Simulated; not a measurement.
Computed results, one entry a study.

Sn2Pt (Fm-3m): relaxing the cell for a phonon run. Symmetry: Fm-3m, No. 225, cubic system. The conventional cell has a = 6.454 Å, b = 6.454 Å, c = 6.454 Å, α = 90.00°, β = 90.00°, γ = 90.00°. Nearest to Sn lie 4 Pt at 2.79 Å. Pt has 8 Sn at 2.79 Å nearest. Farther neighbours are not listed. The calculation used DFT PBEsol, scalar-relativistic, plane waves, PAW; PAW set soft_1, with cutoff 420 eV, 12×12×12 k-mesh, Methfessel-Paxton occupations, smearing width 0.2 eV, PAW set soft 1 in one of its runs. The space group after relaxation (within 0.01 Å) is Fm-3m and the lattice constant a is 6.454 Å. The lattice constant b is 6.454 Å. The lattice constant c is 6.454 Å and the volume per atom is 22.4 Å³. It took 3 runs, 22 s in all on 4 threads of Intel Xeon Platinum 8488C (Sapphire Rapids), shared host (the runs of this entry). The forces vanish by symmetry and the pressure is 0.000 GPa, within the tolerances set. The cell now holds 22.40 Å³/atom. The relaxation keeps the symmetry of its start, so it says nothing on stability against lower symmetry. The database entry behind the starting cell differs from later determinations by our own check (0.1 to 0.3 % short, probably kX units). Spin-orbit coupling is left out, which can matter for the heavy elements here. The PAW files were made for PBE and serve the other functionals too.

[Hosts, paths, dates, database ids (printed as entryN), source tags and the programs' standing remarks are cut or masked in the printed files.]
